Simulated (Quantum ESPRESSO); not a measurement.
**ZnSe (F-43m): thermal conductivity from displaced supercells**

Aim: the lattice thermal conductivity of ZnSe, from forces on displaced supercells.

Experimental results on record:
- thermal conductivity 19 W/m/K near room temperature (given in “Combining the AFLOW GIBBS and Elastic Libraries to efficiently and robustly screen thermo-mechanical properties of solids”, 2017, arXiv:1611.05714)

Method: DFT LDA, scalar-relativistic, plane waves, GBRV ultrasoft pseudopotentials, in Quantum ESPRESSO 7.5.

### Step 1. Starting point

The structure is cubic, space group F-43m (No. 216). Conventional cell: a = 5.668 Å, b = 5.668 Å, c = 5.668 Å, α = 90.00°, β = 90.00°, γ = 90.00°. Nearest to Zn lie 4 Se at 2.45 Å. Nearest to Se lie 4 Zn at 2.45 Å. Farther neighbours and most contacts between anions are not listed.

### Step 2. Probe on a coarse mesh

Before spending time, one coarse run tells the gap and the pressure of the starting cell.

Contents of probe.in:

```
 &control
    calculation='scf',
    prefix='x',
    outdir='./tmp',
    pseudo_dir='./pseudo',
    tprnfor=.true.,
    tstress=.true.,
    verbosity='high',
 /
 &system
    ibrav=0,
    nat=2,
    ntyp=2,
    ecutwfc=45.0,
    ecutrho=270.0,
    occupations='smearing',
    smearing='gaussian',
    degauss=0.01,
 /
 &electrons
    conv_thr=1.0d-07,
    mixing_beta=0.7,
    electron_maxstep=100,
 /
ATOMIC_SPECIES
 Zn     65.3800  Zn.upf
 Se     78.9710  Se.upf
CELL_PARAMETERS angstrom
     0.000000000    2.833800000    2.833800000
     2.833800000    0.000000000    2.833800000
     2.833800000    2.833800000    0.000000000
ATOMIC_POSITIONS crystal
 Zn     0.000000000   0.000000000   0.000000000
 Se     0.250000000   0.250000000   0.250000000
K_POINTS automatic
 6 6 6 0 0 0
```

On the command line:

```
$ OMP_NUM_THREADS=1 mpirun -n 8 pw.x -nk 8 -in probe.in > probe.out
```

The log of the run:

```text
Program PWSCF v.7.5

     This program is part of the open-source Quantum ESPRESSO suite
     for quantum simulation of materials; please cite
         "P. Giannozzi et al., J. Phys.:Condens. Matter 21 395502 (2009);
         "P. Giannozzi et al., J. Phys.:Condens. Matter 29 465901 (2017);
         "P. Giannozzi et al., J. Chem. Phys. 152 154105 (2020);
     in publications or presentations arising from this work. More details at

     Message from routine setup:
     using ibrav=0 with symmetry is DISCOURAGED, use correct ibrav instead

     G-vector sticks info
     --------------------
     sticks:   dense  smooth     PW     G-vecs:    dense   smooth      PW
     Sum        1069     721    211                23049    12507    2109

     Using Slab Decomposition

     bravais-lattice index     =            0
     lattice parameter (alat)  =       7.5733  a.u.
     unit-cell volume          =     307.1384 (a.u.)^3
     number of atoms/cell      =            2
     number of atomic types    =            2
     number of electrons       =        26.00
     number of Kohn-Sham states=           17
     kinetic-energy cutoff     =      45.0000  Ry
     charge density cutoff     =     270.0000  Ry
     scf convergence threshold =      1.0E-07
     mixing beta               =       0.7000
     number of iterations used =            8  plain     mixing
     Exchange-correlation= SLA  PZ   NOGX NOGC
                           (   1   1   0   0   0   0   0)

     celldm(1)=   7.573263  celldm(2)=   0.000000  celldm(3)=   0.000000
     celldm(4)=   0.000000  celldm(5)=   0.000000  celldm(6)=   0.000000

     crystal axes: (cart. coord. in units of alat)
               a(1) = (   0.000000   0.707107   0.707107 )
               a(2) = (   0.707107   0.000000   0.707107 )
               a(3) = (   0.707107   0.707107   0.000000 )

     reciprocal axes: (cart. coord. in units 2 pi/alat)
               b(1) = ( -0.707107  0.707107  0.707107 )
               b(2) = (  0.707107 -0.707107  0.707107 )
               b(3) = (  0.707107  0.707107 -0.707107 )

     PseudoPot. # 1 for Zn read from file:
     ./pseudo/Zn.upf
     Pseudo is Ultrasoft, Zval = 20.0
     Using radial grid of  943 points,  6 beta functions with:
                l(1) =   0
                l(2) =   0
                l(3) =   1
                l(4) =   1
                l(5) =   2
                l(6) =   2
     Q(r) pseudized with  8 coefficients,  rinner =    1.100   1.100   1.100
                                                       1.100   1.100

     PseudoPot. # 2 for Se read from file:
     ./pseudo/Se.upf
     Pseudo is Ultrasoft + core correction, Zval =  6.0
     Using radial grid of  877 points,  6 beta functions with:
                l(1) =   0
                l(2) =   0
                l(3) =   1
                l(4) =   1
                l(5) =   2
                l(6) =   2
     Q(r) pseudized with  8 coefficients,  rinner =    1.300   1.300   1.300
                                                       1.300   1.300

     atomic species   valence    mass     pseudopotential
     Zn               20.00    65.38000     Zn( 1.00)
     Se                6.00    78.97100     Se( 1.00)

     24 Sym. Ops. (no inversion) found

                                    s                        frac. trans.

      isym =  1     identity

 cryst.   s( 1) = (     1          0          0      )
                  (     0          1          0      )
                  (     0          0          1      )

 cart.    s( 1) = (  1.0000000 -0.0000000  0.0000000 )
                  ( -0.0000000  1.0000000  0.0000000 )
                  ( -0.0000000  0.0000000  1.0000000 )

      isym =  2     180 deg rotation - cart. axis [0,0,1]

 cryst.   s( 2) = (     0          1         -1      )
                  (     1          0         -1      )
                  (     0          0         -1      )

 cart.    s( 2) = ( -1.0000000  0.0000000  0.0000000 )
                  (  0.0000000 -1.0000000  0.0000000 )
                  (  0.0000000 -0.0000000  1.0000000 )

      isym =  3     180 deg rotation - cart. axis [0,1,0]

 cryst.   s( 3) = (     0         -1          1      )
                  (     0         -1          0      )
                  (     1         -1          0      )

 cart.    s( 3) = ( -1.0000000 -0.0000000 -0.0000000 )
                  (  0.0000000  1.0000000 -0.0000000 )
                  (  0.0000000  0.0000000 -1.0000000 )

      isym =  4     180 deg rotation - cart. axis [1,0,0]

 cryst.   s( 4) = (    -1          0          0      )
                  (    -1          0          1      )
                  (    -1          1          0      )

 cart.    s( 4) = (  1.0000000  0.0000000 -0.0000000 )
                  ( -0.0000000 -1.0000000 -0.0000000 )
                  ( -0.0000000 -0.0000000 -1.0000000 )

      isym =  5     120 deg rotation - cart. axis [-1,-1,-1]

 cryst.   s( 5) = (     0          0          1      )
[...]
cart.    s( 5) = (  0.0000000  1.0000000 -0.0000000 )
[...]
isym =  6     120 deg rotation - cart. axis [-1,1,1]

 cryst.   s( 6) = (     1         -1          0      )
[...]
cart.    s( 6) = ( -0.0000000 -1.0000000 -0.0000000 )
[...]
isym =  7     120 deg rotation - cart. axis [1,1,-1]

 cryst.   s( 7) = (    -1          1          0      )
[...]
cart.    s( 7) = ( -0.0000000  1.0000000  0.0000000 )
[...]
isym =  8     120 deg rotation - cart. axis [1,-1,1]

 cryst.   s( 8) = (     0          0         -1      )
[...]
cart.    s( 8) = (  0.0000000 -1.0000000  0.0000000 )
[...]
isym =  9     120 deg rotation - cart. axis [1,1,1]

 cryst.   s( 9) = (     0          1          0      )
[...]
cart.    s( 9) = ( -0.0000000  0.0000000  1.0000000 )
[...]
isym = 10     120 deg rotation - cart. axis [-1,1,-1]

 cryst.   s(10) = (    -1          0          1      )
[...]
cart.    s(10) = (  0.0000000 -0.0000000  1.0000000 )
[...]
isym = 11     120 deg rotation - cart. axis [1,-1,-1]

 cryst.   s(11) = (     1          0         -1      )
[...]
cart.    s(11) = (  0.0000000  0.0000000 -1.0000000 )
[...]
isym = 12     120 deg rotation - cart. axis [-1,-1,1]

 cryst.   s(12) = (     0         -1          0      )
[...]
cart.    s(12) = ( -0.0000000 -0.0000000 -1.0000000 )
[...]
1.0000   1.0000   1.0000   1.0000   1.0000   0.0000   0.0000   0.0000
     0.0000

          k = 0.2357 0.2357-0.2357 (  1561 PWs)   bands (ev):

  -118.4257 -73.0571 -73.0569 -73.0569  -6.7215  -0.5539  -0.5539  -0.4546
    -0.2556  -0.2556   1.8985   5.3477   5.3477   8.5153  12.4175  12.4175
    13.4105

     occupation numbers
     1.0000   1.0000   1.0000   1.0000   1.0000   1.0000   1.0000   1.0000
     1.0000   1.0000   1.0000   1.0000   1.0000   0.0000   0.0000   0.0000
     0.0000

          k =-0.3536-0.3536 0.3536 (  1568 PWs)   bands (ev):

  -118.4257 -73.0571 -73.0570 -73.0570  -6.4968  -0.5381  -0.5381  -0.2439
    -0.2439  -0.1053   0.7349   5.1588   5.1588   8.3779  12.3248  12.3248
    14.3738

     occupation numbers
     1.0000   1.0000   1.0000   1.0000   1.0000   1.0000   1.0000   1.0000
     1.0000   1.0000   1.0000   1.0000   1.0000   0.0000   0.0000   0.0000
     0.0000

          k = 0.2357 0.0000-0.0000 (  1551 PWs)   bands (ev):

[...]
12.8585

     occupation numbers
[...]
0.0000

          k = 0.3536 0.1179-0.1179 (  1560 PWs)   bands (ev):

[...]
13.5134

     occupation numbers
[...]
0.0000

          k =-0.2357-0.4714 0.4714 (  1567 PWs)   bands (ev):

[...]
13.8723

     occupation numbers
[...]
0.0000

          k =-0.1179-0.3536 0.3536 (  1569 PWs)   bands (ev):

[...]
13.5574

     occupation numbers
[...]
0.0000

          k = 0.0000-0.2357 0.2357 (  1558 PWs)   bands (ev):

[...]
occupation numbers
[...]
k = 0.4714 0.0000-0.0000 (  1580 PWs)   bands (ev):

[...]
occupation numbers
[...]
k =-0.1179-0.5893 0.5893 (  1582 PWs)   bands (ev):

[...]
occupation numbers
[...]
k =-0.0000-0.4714 0.4714 (  1568 PWs)   bands (ev):

[...]
occupation numbers
[...]
k =-0.7071 0.0000 0.0000 (  1588 PWs)   bands (ev):

[...]
17.1167

     occupation numbers
[...]
0.0000

          k =-0.2357-0.4714 0.7071 (  1564 PWs)   bands (ev):

[...]
15.0257

     occupation numbers
[...]
0.0000

          k =-0.1179-0.3536 0.5893 (  1566 PWs)   bands (ev):

  -118.4257 -73.0571 -73.0570 -73.0569  -6.2950  -0.5126  -0.4602  -0.2987
    -0.2675  -0.0187   1.2200   3.1512   4.1299  10.6818  11.4442  13.0249
    14.8727

     occupation numbers
     1.0000   1.0000   1.0000   1.0000   1.0000   1.0000   1.0000   1.0000
     1.0000   1.0000   1.0000   1.0000   1.0000   0.0000   0.0000   0.0000
     0.0000

          k =-0.7071 0.2357 0.0000 (  1578 PWs)   bands (ev):

  -118.4257 -73.0571 -73.0571 -73.0570  -6.2239  -0.5262  -0.4138  -0.3408
    -0.2477   0.0078   1.2537   3.3721   3.4445  10.3469  10.7161  14.1474
    14.4841

     occupation numbers
     1.0000   1.0000   1.0000   1.0000   1.0000   1.0000   1.0000   1.0000
     1.0000   1.0000   1.0000   1.0000   1.0000   0.0000   0.0000   0.0000
     0.0000

     the Fermi energy is     6.5573 ev

!    total energy              =    -504.52403001 Ry
     estimated scf accuracy    <       0.00000002 Ry
     smearing contrib. (-TS)   =      -0.00000000 Ry
     internal energy E=F+TS    =    -504.52403001 Ry

     The total energy is F=E-TS. E is the sum of the following terms:
     one-electron contribution =    -469.97346078 Ry
     hartree contribution      =     240.90984159 Ry
     xc contribution           =     -70.84592314 Ry
     ewald contribution        =    -204.61448768 Ry

     convergence has been achieved in   6 iterations

     Forces acting on atoms (cartesian axes, Ry/au):

     atom    1 type  1   force =     0.00000000    0.00000000    0.00000000
     atom    2 type  2   force =     0.00000000    0.00000000    0.00000000
     The non-local contrib.  to forces
     atom    1 type  1   force =    -0.00000000   -0.00000000    0.00000000
     atom    2 type  2   force =    -0.00000000   -0.00000000    0.00000000
     The ionic contribution  to forces
     atom    1 type  1   force =     0.00000000    0.00000000    0.00000000
     atom    2 type  2   force =     0.00000000    0.00000000   -0.00000000
     The local contribution  to forces
     atom    1 type  1   force =     0.00000000    0.00000000    0.00000000
     atom    2 type  2   force =     0.00000000    0.00000000    0.00000000
     The core correction contribution to forces
     atom    1 type  1   force =     0.00000000    0.00000000    0.00000000
     atom    2 type  2   force =     0.00000000   -0.00000000    0.00000000
     The Hubbard contrib.    to forces
     atom    1 type  1   force =     0.00000000    0.00000000    0.00000000
     atom    2 type  2   force =     0.00000000    0.00000000    0.00000000
     The SCF correction term to forces
     atom    1 type  1   force =     0.00000000    0.00000000    0.00000000
     atom    2 type  2   force =    -0.00000000   -0.00000000   -0.00000000

     Total force =     0.000000     Total SCF correction =     0.000000

     Computing stress (Cartesian axis) and pressure

          total   stress  (Ry/bohr**3)                   (kbar)     P=      -33.39
  -0.00022697   0.00000000  -0.00000000          -33.39        0.00       -0.00
   0.00000000  -0.00022697   0.00000000            0.00      -33.39        0.00
  -0.00000000   0.00000000  -0.00022697           -0.00        0.00      -33.39

     kinetic stress (kbar)  14924.32     -0.00      0.00
                               -0.00  14924.32     -0.00
                                0.00     -0.00  14924.32

     local   stress (kbar) -14744.53      0.00      0.00
                                0.00 -14744.53      0.00
                                0.00      0.00 -14744.53

     nonloc. stress (kbar)   1367.16     -0.00      0.00
                               -0.00   1367.16      0.00
                                0.00      0.00   1367.16

     hartree stress (kbar)  38461.55     -0.00     -0.00
                               -0.00  38461.55      0.00
                               -0.00      0.00  38461.55

     exc-cor stress (kbar)   4640.18      0.00      0.00
                                0.00   4640.18      0.00
                                0.00      0.00   4640.18

     corecor stress (kbar) -12015.11      0.00      0.00
                                0.00 -12015.11      0.00
                                0.00      0.00 -12015.11

     ewald   stress (kbar) -32666.95      0.00      0.00
                                0.00 -32666.95      0.00
                                0.00      0.00 -32666.95

     hubbard stress (kbar)      0.00      0.00      0.00
                                0.00      0.00      0.00
                                0.00      0.00      0.00

     DFT-D   stress (kbar)      0.00      0.00      0.00
[...]
XDM     stress (kbar)      0.00      0.00      0.00
[...]
dft-nl  stress (kbar)      0.00      0.00      0.00
                                0.00      0.00      0.00
                                0.00      0.00      0.00

     TS-vdW  stress (kbar)      0.00      0.00      0.00
                                0.00      0.00      0.00
                                0.00      0.00      0.00

     MDB     stress (kbar)      0.00      0.00      0.00
                                0.00      0.00      0.00
                                0.00      0.00      0.00

     3D-RISM stress (kbar)      0.00      0.00      0.00
                                0.00      0.00      0.00
                                0.00      0.00      0.00

     Writing all to output data dir ./tmp/x.save/ :
     XML data file, charge density, pseudopotentials, collected wavefunctions

   JOB DONE.
```

Elapsed: 2.5 s, on 8 MPI ranks of Arm Neoverse V1, shared host.

Numbers from this step:

```yaml
volume_per_atom: 22.76 Å³
pressure: -3.339 GPa
gap_on_the_k_mesh: 1.021 eV
```

The start is under -3.3 GPa at this level and looks like an insulator or semiconductor on this mesh.

(Continued in part 2 of 5.)

[Logs are printed without paths, hosts, clocks, repeated set-up lines and the standing remarks that a program may print on its own settings, such as how far it seeks lower states.]

[Hosts, paths, dates, database ids (printed as entryN), source tags and the programs' standing remarks are cut or masked in the printed files.]

[A step with changed settings may run another functional than the one named; its input shows which.]

[Of the runs on displaced cells, only some may be shown.]
